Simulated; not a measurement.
# InS (Pnnm): the HSE06 gap against the k mesh of the hybrid

Wanted: the cheapest k mesh of the hybrid that holds the HSE06 gap of InS (Pnnm).

Main program and level: unnamed code; DFT, HSE06, plane waves, PAW.

The database entry behind the starting cell differs from later determinations by our own check (old, unrefined inner coordinates), so it need not match the best structure at ambient conditions.

## Step 1: The structure

Symmetry: Pnnm, No. 58, orthorhombic system. The conventional cell has a = 4.443 Å, b = 10.642 Å, c = 3.940 Å, α = 90.00°, β = 90.00°, γ = 90.00°. Nearest to In lie 3 S at 2.56 to 2.58 Å and 1 In at 2.80 Å. S has 3 In at 2.56 to 2.58 Å nearest. Farther neighbours and most contacts between anions are not listed.

The cell and positions come from the Crystallography Open Database and are kept as given unless a step says otherwise. The default PAW set here is soft_2. Its files were made with PBE.

## Step 2: k mesh of the hybrid: 2×1×2

input.yaml reads:

```yaml
crystal:
  lattice:
    - [4.443, 0.0, 0.0]
    - [0.0, 10.642, 0.0]
    - [0.0, 0.0, 3.94]
  atoms:
    - { symbol: In, position: [0.125, 0.121, 0.0] }
    - { symbol: In, position: [0.875, 0.879, 0.0] }
    - { symbol: In, position: [0.625, 0.379, 0.5] }
    - { symbol: In, position: [0.375, 0.621, 0.5] }
    - { symbol: S, position: [0.995, 0.355, 0.0] }
    - { symbol: S, position: [0.005, 0.645, 0.0] }
    - { symbol: S, position: [0.495, 0.145, 0.5] }
    - { symbol: S, position: [0.505, 0.855, 0.5] }
kpoints:
  mp_grid: { grid: [2, 1, 2] }
  band_path:
    path:
      - [0.0, 0.0, 0.0]
      - [0.5, 0.0, 0.0]
      - [0.5, 0.5, 0.0]
      - [0.0, 0.5, 0.0]
      - [0.0, 0.0, 0.5]
      - [0.5, 0.0, 0.5]
      - [0.5, 0.5, 0.5]
      - [0.0, 0.5, 0.5]
      - [0.4, 0.0, 0.0]
      - [0.0, 0.3, 0.0]
    npoints: 1
hamiltonian:
  xc: hse06
scf:
  occupations: { method: fixed }
  n_extra_bands: 6
output:
  eigenvalues: true
```

Started as:

```
$ dft run input.yaml --threads 3 --pin off --max-ram 92160MiB --backend cuda --events-out ev --progress --plain --runs-dir out --devices 1 --max-vram 13GiB
```

Numbers of over 12 decimals in the logs are rounded to 6 here.

The log of the run:

```text
scf.n_extra_bands = 6 over 38 filled bands (N_el = 76.0): the run solves 44 bands
exact exchange: scf.exx.singularity resolves to wigner_seitz, which cuts the screened interaction at the faces of the exchange supercell's Wigner-Seitz cell, so that each pair interacts once, at the shortest of its separations (the periodic images that this leaves out come, for a point-like exchange hole, to about 0.028 eV on a filled level). The cut falls within the interaction's reach, and what an exchange supercel [...]
GPUs: using 1 of 1 available (devices: 1).
Engine: dft, x86_64-unknown-linux-gnu
Pseudopotentials: kind: paw
Pseudopotential: In, paw, valence charge 13, recommended cutoff 420 eV (normal), In.paw
Pseudopotential: S, paw, valence charge 6, recommended cutoff 420 eV (normal), S.paw
Functional definition: HSE06
  parameter a = 0.25
  parameter omega = 0.11/bohr
  exchange = pbe_x - a*pbe_x_sr(omega) + a*exact_x_sr(omega)
  correlation = pbe_c
davidson cushion auto → on  (no smearing: the cushion is to keep the highest requested band from converging to the state above it; pin scf.eigensolver.cushion to override)
concurrent solve slots: 2 of 3 are kept, ahead of what memory takes: no pass of the eigensolver takes more rounds on 2
device memory: the entry about to start is reckoned to put 1.6 GiB on a device that reports 48.2 GiB free (of which the cap on the GPU budget leaves the run 13.0 GiB)
GPU FFT provider: cuFFT
GPU libraries: cuBLAS 13.8.2, cuFFT 12.4.0, cuSOLVER 12.3.4
Crystal: 8 atoms, lattice volume = 186.293 Å³
Basis set: ecut = 420 eV, 3645 PW (Γ)
Bands: 44, of which v1, the nominal top of the filled ones, is band 38 counted from 1 (37 counted from 0)
Symmetry: 8 space group operations
Space group: Pnnm (ITA 58), of the structure as read, at distance tolerance 5.7e-5 Å
k-points: 4
Non-local potential: In, projectors of the file, l = 0: 2, l = 1: 2, l = 2: 2, l = 3: 2
Non-local potential: S, projectors of the file, l = 0: 2, l = 1: 2, l = 2: 2
PAW form: soft (Blöchl's): semilocal exchange-correlation on the pseudo side does not see the compensation charge
PAW frozen core: In, regenerated for the run's functional, and the local potential with it (the file was generated under x = pbe(κ = 0.804, μ = 0.219515), c = pbe(β = 0.066725))
PAW frozen core: S, regenerated for the run's functional, and the local potential with it (the file was generated under x = pbe(κ = 0.804, μ = 0.219515), c = pbe(β = 0.066725))
PAW one-centre angular grid: In, 590 points (default); XC on 64 Gauss nodes
PAW one-centre angular grid: S, 110 points (default); XC on 64 Gauss nodes
Initial density: superposition of atomic densities (neutral atoms: chi_scale 0, normalization atom), corrected by the library's trained network
Initial wavefunctions: pseudopotential atomic-orbital guess
GPU buffer pool allocated for 58320 grid points (all kernels)
GPU transforms: local potential and band sums: pruned to the plane-wave sphere, on 30×72×27
Functional: x = pbe(κ = 0.804, μ = 0.219515), c = pbe(β = 0.066725), warm-up for x = pbe(κ = 0.804, μ = 0.219515) + 0.25 (exact − pbe) at short range (hse, ω = 0.207870 Å⁻¹), c = pbe(β = 0.066725); HSE06 as pw.x's `hse` composes it (authors' and Libxc's form: `xc: wpbeh`)
SCF iter   1: F=—  HF=-26003.242753 eV  |F-HF|=—  |Δ(HF+E_count)|=         —  Δρ=4.27e-3  dr2=2.77e-2  ethr=1.77e-3  ⟨swp⟩=10.8  Hψ=886  notcnv=0
preconditioner: auto → none  [insulator: Δε(μ)=1.544 eV  Ē_g=13.014 eV  n_scr=42 (ndim 8)  ℏωp=23.7 eV  f_vac=0.000]
SCF iter   2: F=—  HF=-26003.243809 eV  |F-HF|=—  |Δ(HF+E_count)|=   1.06e-3  Δρ=1.81e-3  dr2=4.82e-3  ethr=3.64e-5  ⟨swp⟩=5.2  Hψ=599  notcnv=0  defer=1
SCF iter   3: F=—  HF=-26003.243989 eV  |F-HF|=—  |Δ(HF+E_count)|=   1.80e-4  Δρ=8.28e-4  dr2=9.23e-4  ethr=6.34e-6  ⟨swp⟩=3.5  Hψ=455  notcnv=0  defer=1
iter 4 solved again at ethr=6.78e-8 eV; its pass at ethr=1.21e-6 eV (dr2=5.15e-5 eV) is discarded
[...]
SCF iter   2: F=—  HF=-26021.377678 eV  |F-HF|=—  |Δ(HF+E_count)|=   1.13e-2  Δρ=2.06e-3  dr2=8.87e-3  ethr=7.11e-7  ⟨swp⟩=4.2  Hψ=716  notcnv=0
SCF iter   3: F=—  HF=-26021.406113 eV  |F-HF|=—  |Δ(HF+E_count)|=   2.84e-2  Δρ=1.31e-3  dr2=2.99e-3  ethr=7.11e-7  ⟨swp⟩=5.0  Hψ=770  notcnv=0
SCF iter   4: F=—  HF=-26021.405377 eV  |F-HF|=—  |Δ(HF+E_count)|=   7.36e-4  Δρ=2.07e-4  dr2=2.04e-4  ethr=7.11e-7  ⟨swp⟩=4.0  Hψ=581  notcnv=0
SCF iter   5: F=—  HF=-26021.406061 eV  |F-HF|=—  |Δ(HF+E_count)|=   6.84e-4  Δρ=1.88e-4  dr2=6.73e-5  ethr=1.35e-7  ⟨swp⟩=4.8  Hψ=542  notcnv=0
SCF iter   6: F=-26021.406044 eV  HF=-26021.406045 eV  |F-HF|=1.04e-6  |Δ(HF+E_count)|=   1.62e-5  Δρ=3.27e-5  dr2=8.20e-6  ethr=7.99e-8  ⟨swp⟩=2.8  Hψ=400  notcnv=0
SCF 2 stopped early in 6 iterations: F = -26021.406044 eV  dr2 = 8.20e-6
  greatest PAW one-centre occupation: 0.985 electrons in one spin orbital (limit 2), on the In atom at site 2 (counted from 0), in its partial waves of l = 2
hybrid outer 1: dexx = +3.399e-2 eV, tail = 6.77e-5 eV
GPU FFT provider: cuFFT
GPU libraries: cuBLAS 13.8.2, cuFFT 12.4.0, cuSOLVER 12.3.4
GPU buffer pool allocated for 58320 grid points (all kernels)
GPU transforms: local potential and band sums: pruned to the plane-wave sphere, on 30×72×27
Exchange kernel: α = 0.2500, screened, ω = 0.2079 Å⁻¹, Wigner–Seitz truncation, v(0) = 844.1463 eV·Å³, q-mesh 2×1×2, nearest image of the exchange supercell L = 7.88 Å, pair-density grid 24×48×24, without the augmentation charges, whose exchange is taken in its separable form by FFT convolution over the k-point mesh (sized by the pseudopotential files, 30×72×27 at the most), smooth part of the exact exchange by density-matrix convolution in up to 991.5 MiB of GPU memory as planned if the GPU has room (build and FFT work areas not counted)
Frozen-core exchange: fock
SCF iter   1: F=—  HF=-26021.405264 eV  |F-HF|=—  |Δ(HF+E_count)|=         —  Δρ=4.55e-5  dr2=4.71e-6  ethr=4.45e-7  ⟨swp⟩=2.8  Hψ=397  notcnv=0
preconditioner: auto → none  [insulator: Δε(μ)=2.268 eV  Ē_g=14.943 eV  n_scr=42 (ndim 8)  ℏωp=23.7 eV  f_vac=0.000]
iter 2 solved again at ethr=1.91e-10 eV; its pass at ethr=4.40e-9 eV (dr2=1.45e-7 eV) is discarded
SCF iter   2: F=—  HF=-26021.405264 eV  |F-HF|=—  |Δ(HF+E_count)|=   4.92e-7  Δρ=1.21e-5  dr2=3.43e-7  ethr=1.91e-10  ⟨swp⟩=2.2  Hψ=1026  notcnv=0
SCF iter   3: F=—  HF=-26021.405265 eV  |F-HF|=—  |Δ(HF+E_count)|=   1.15e-6  Δρ=7.47e-6  dr2=1.10e-7  ethr=1.91e-10  ⟨swp⟩=5.0  Hψ=704  notcnv=0
SCF iter   4: F=-26021.405265 eV  HF=-26021.405265 eV  |F-HF|=5.57e-9  |Δ(HF+E_count)|=   2.36e-8  Δρ=2.46e-6  dr2=4.48e-8  ethr=1.23e-10  ⟨swp⟩=3.2  Hψ=424  notcnv=0
SCF 3 converged in 4 iterations: F = -26021.405265 eV  dr2 = 4.48e-8
hybrid outer 2: dexx = +1.342e-6 eV, tail = 1.06e-7 eV, Δε = 2.97e-3 eV (about 1.76e-4 eV left of the loop's levels)
device memory: the entry about to start is reckoned to put 0.9 GiB on a device that reports 50.3 GiB free (of which the cap on the GPU budget leaves the run 13.0 GiB)
NSCF: frozen V_eff on 10 k-points
hybrid SCF converged: 2 outer / 10 inner (+4 warm-up), last move |dexx| = 1.34e-6 eV, tail = 1.06e-7 eV
Stability not checked: this state was not tested for a lower state beside it, because the functional holds exact exchange (a hybrid, or Hartree-Fock), whose exchange loop this test does not read (fock_operator; see scf.lower_state_search)
Free energy (F): -26021.405265 eV
Frozen-core exchange: fock
Harris-Foulkes:  -26021.405265 eV  (|F-HF|=5.57e-9)
Internal energy: -26021.405265 eV  (E = F + TS)
E sigma→0 (E₀):  -26021.405265 eV
Fermi energy:    7.120516 eV
--- Per-component energies (eV) ---
  E_band       = -279.569110
  E_kinetic    = 1398.377636
  E_local      = -5315.970676  (includes V_loc(G=0)·N_el)
  E_nonlocal   = 1584.995459
  E_hartree    = 2083.088621
  E_xc         = -994.924425
  E_vxc        = -597.638506  (∫ρ·V_xc dr)
  E_exx        = -174.576248  (= α·E_x^exact, valence–valence)
  E_paw        = -19124.330097  (= ΣΔE_a)
  E_vpaw       = -1166.363469  (= ΣTr[D̂ρ^β])
  E_aug_tail   = 0.000111  (compensation charges beyond the density's cutoff)
  E_ewald      = -5479.737168
  E_core_change = 1.671521  (= ΣΔE_core)
  E_smearing   = -0.000000  (= −TS)
  E_closure    = -0.000000  (closes the sum)
  Σ components = -26021.405265   (vs F -26021.405265, Δ=0.00e0)
--- Band table (eV) ---
  k-point 0: bands = [... 34 lower, 5.2542, 5.8412, 5.9182, 6.3998, 9.3888, 10.5075, 11.2888, 11.6214, ... 2 higher]
  k-point 1: bands = [... 34 lower, 6.1042, 6.1042, 6.4587, 6.4587, 9.9781, 9.9781, 11.0736, 11.0736, ... 2 higher]
  k-point 2: bands = [... 34 lower, 6.4537, 6.4537, 7.1205, 7.1205, 10.0211, 10.0211, 11.3485, 11.3485, ... 2 higher]
  k-point 3: bands = [... 34 lower, 4.6382, 4.6382, 5.1902, 5.1902, 10.2434, 10.2434, 11.9238, 11.9238, ... 2 higher]
```

Wall time 21 s (1 × NVIDIA H100 80GB HBM3 (shared by 6 runs) with 3 threads of AMD EPYC 7R13 (Zen 3), shared host); peak memory 1.2 GiB.

This step gave:

| Quantity | Value |
| --- | --- |
| gap | 1.342 eV |
| valence top at | k = (0.400, 0.000, 0.000) |
| conduction bottom at | k = (0.000, 0.300, 0.000) |
| least direct gap | 2.148 eV |
| exact-exchange fraction | 0.25 |

The gap is indirect, with the least direct gap 0.81 eV higher.

## Step 3: k mesh of the hybrid: 2×2×4

Changes to input.yaml since step 2:

```diff
@@ -15,3 +15,3 @@
 kpoints:
-  mp_grid: { grid: [2, 1, 2] }
+  mp_grid: { grid: [2, 2, 4] }
   band_path:
```

The log of the run:

```text
[...]
GPUs: using 1 of 1 available (devices: 1).
[...]
GPU FFT provider: cuFFT
GPU libraries: cuBLAS 13.8.2, cuFFT 12.4.0, cuSOLVER 12.3.4
Crystal: 8 atoms, lattice volume = 186.293 Å³
Basis set: ecut = 420 eV, 3645 PW (Γ)
Bands: 44, of which v1, the nominal top of the filled ones, is band 38 counted from 1 (37 counted from 0)
Symmetry: 8 space group operations
[...]
k-points: 12 of 16
[...]
Fermi energy:    7.227280 eV
[...]
--- Band table (eV; the first three rows and the last of 12) ---
  k-point 0: bands = [... 34 lower, 5.2696, 5.7938, 5.9304, 6.4031, 9.3294, 10.4908, 11.2554, 11.5638, ... 2 higher]
  k-point 1: bands = [... 34 lower, 5.6351, 5.8646, 6.1700, 6.3068, 10.4669, 10.6153, 10.7562, 11.6101, ... 2 higher]
  k-point 2: bands = [... 34 lower, 6.0433, 6.0433, 6.4657, 6.4657, 9.9535, 9.9535, 11.0647, 11.0647, ... 2 higher]
  k-point 11: bands = [... 34 lower, 4.3032, 4.3032, 6.2072, 6.2072, 9.1179, 9.1179, 12.1512, 12.1512, ... 2 higher]
[key lines of the parts left out:]
Free energy (F): -26021.663648 eV
```

The job ended after 31 s (1 × NVIDIA H100 80GB HBM3 (shared by 6 runs) with 3 threads; peak memory 1.3 GiB; 35 s of CPU time).

Numbers from this step:

| Quantity | Value |
| --- | --- |
| gap | 1.349 eV |
| valence top at | k = (0.400, 0.000, 0.000) |
| conduction bottom at | k = (0.000, 0.300, 0.000) |
| least direct gap | 2.194 eV |

The gap is 1.349 eV, +0.007 eV from the run before at this level.

## Step 4: k mesh of the hybrid: 4×2×4

Changes to input.yaml since step 3:

```diff
@@ -15,3 +15,3 @@
 kpoints:
-  mp_grid: { grid: [2, 2, 4] }
+  mp_grid: { grid: [4, 2, 4] }
   band_path:
@@ -36 +36,5 @@
   eigenvalues: true
+  write_density: true
+  write_potential: true
+  elf: true
+  volumetric_format: npy
```

The log of the run:

```text
[...]
GPUs: using 1 of 1 available (devices: 1).
[...]
GPU FFT provider: cuFFT
GPU libraries: cuBLAS 13.8.2, cuFFT 12.4.0, cuSOLVER 12.3.4
Crystal: 8 atoms, lattice volume = 186.293 Å³
Basis set: ecut = 420 eV, 3645 PW (Γ)
Bands: 44, of which v1, the nominal top of the filled ones, is band 38 counted from 1 (37 counted from 0)
Symmetry: 8 space group operations
[...]
k-points: 18 of 32
[...]
Fermi energy:    7.222884 eV
[...]
--- Band table (eV; the first three rows and the last of 18) ---
  k-point 0: bands = [... 34 lower, 5.2727, 5.8070, 5.9292, 6.3962, 9.3277, 10.4810, 11.2500, 11.5652, ... 2 higher]
  k-point 1: bands = [... 34 lower, 5.6339, 5.8655, 6.1706, 6.3122, 10.4624, 10.6065, 10.7521, 11.6078, ... 2 higher]
  k-point 2: bands = [... 34 lower, 6.0418, 6.0418, 6.4719, 6.4719, 9.9512, 9.9512, 11.0579, 11.0579, ... 2 higher]
  k-point 17: bands = [... 34 lower, 4.2975, 4.2975, 6.2047, 6.2047, 9.1166, 9.1166, 12.1595, 12.1595, ... 2 higher]
[key lines of the parts left out:]
Free energy (F): -26021.706768 eV
```

Elapsed: 37 s, on 1 × NVIDIA H100 80GB HBM3 (shared by 6 runs) with 3 threads; peak memory 1.4 GiB.

This step gave:

* gap: 1.351 eV
* valence top at: k = (0.400, 0.000, 0.000)
* conduction bottom at: k = (0.000, 0.300, 0.000)
* least direct gap: 2.198 eV

The gap is 1.351 eV, +0.003 eV from the run before at this level.

## Step 5: k mesh of the hybrid: 4×2×6

Changes to input.yaml since step 4:

```diff
@@ -15,3 +15,3 @@
 kpoints:
-  mp_grid: { grid: [4, 2, 4] }
+  mp_grid: { grid: [4, 2, 6] }
   band_path:
@@ -36,5 +36 @@
   eigenvalues: true
-  write_density: true
-  write_potential: true
-  elf: true
-  volumetric_format: npy
```

The log of the run:

```text
[...]
GPUs: using 1 of 1 available (devices: 1).
[...]
GPU FFT provider: cuFFT
GPU libraries: cuBLAS 13.8.2, cuFFT 12.4.0, cuSOLVER 12.3.4
Crystal: 8 atoms, lattice volume = 186.293 Å³
Basis set: ecut = 420 eV, 3645 PW (Γ)
Bands: 44, of which v1, the nominal top of the filled ones, is band 38 counted from 1 (37 counted from 0)
Symmetry: 8 space group operations
[...]
k-points: 24 of 48
[...]
Fermi energy:    7.220202 eV
[...]
--- Band table (eV; the first three rows and the last of 24) ---
  k-point 0: bands = [... 34 lower, 5.2755, 5.8051, 5.9320, 6.3951, 9.3262, 10.4801, 11.2494, 11.5633, ... 2 higher]
  k-point 1: bands = [... 34 lower, 5.5709, 5.8439, 6.0036, 6.2926, 9.9271, 10.5428, 11.4693, 11.7485, ... 2 higher]
  k-point 2: bands = [... 34 lower, 5.8473, 5.9298, 6.0886, 6.6039, 9.9979, 10.7097, 11.0137, 11.3932, ... 2 higher]
  k-point 23: bands = [... 34 lower, 4.2962, 4.2962, 6.2045, 6.2045, 9.1163, 9.1163, 12.1596, 12.1596, ... 2 higher]
[key lines of the parts left out:]
Free energy (F): -26021.714403 eV
```

The job ended after 43 s (1 × NVIDIA H100 80GB HBM3 (shared by 6 runs) with 3 threads; peak memory 1.6 GiB; 67 s of CPU time).

Numbers from this step:

```yaml
gap: 1.354 eV
valence_top_at: k = (0.400, 0.000, 0.000)
conduction_bottom_at: k = (0.000, 0.300, 0.000)
least_direct_gap: 2.198 eV
```

The gap is 1.354 eV, +0.002 eV from the run before at this level.

## Step 6: The series

Differences are against the last row; a negative gap means that bands overlap, and a run with a band path holds that path's time. Times are wall times on 1 × NVIDIA H100 80GB HBM3 (shared by 6 runs) with 3 threads of AMD EPYC 7R13 (Zen 3), shared host, good to a factor of about two.

| k mesh of the hybrid | gap (eV) | direct gap (eV) | gap error (eV) | energy error (meV/atom) | irreducible k | time |
| --- | --- | --- | --- | --- | --- | --- |
| 2×1×2 | 1.342 | 2.148 | −0.012 | +38.6 | 4 | 21 s |
| 2×2×4 | 1.349 | 2.194 | −0.005 | +6.3 | 12 | 31 s |
| 4×2×4 | 1.351 | 2.198 | −0.002 | +1.0 | 18 | 37 s |
| 4×2×6 | 1.354 | 2.198 | +0.000 | +0.0 | 24 | 43 s |

## Step 7: Outcome

```yaml
2x1x2: 1.342 eV
2x2x4: 1.349 eV
4x2x4: 1.351 eV
4x2x6: 1.354 eV
```

In words: The gap holds to 0.02 eV from 2×1×2 on, the cheapest setting tried. At 2×1×2 the gap is off by −0.012 eV and the energy by +39 meV/atom. The gap is read over the mesh and added points near the edges, so meshes differ mainly through the density and, for a hybrid, the exchange operator.

[Paths, hosts, dates, memory and timing lines, banners, echoed tables and standing remarks are left out of the program output.]

[Logs are printed without paths, hosts, clocks, repeated set-up lines and the standing remarks that a program may print on its own settings, such as how far it seeks lower states.]

[Runs of the session that timed out or met a known fault of the program may be left out.]

[Cells called generated may have been cut or substituted from an entry of the Crystallography Open Database or the Materials Project.]

[Hosts, paths, dates, database ids (printed as entryN), source tags and the programs' standing remarks are cut or masked in the printed files.]
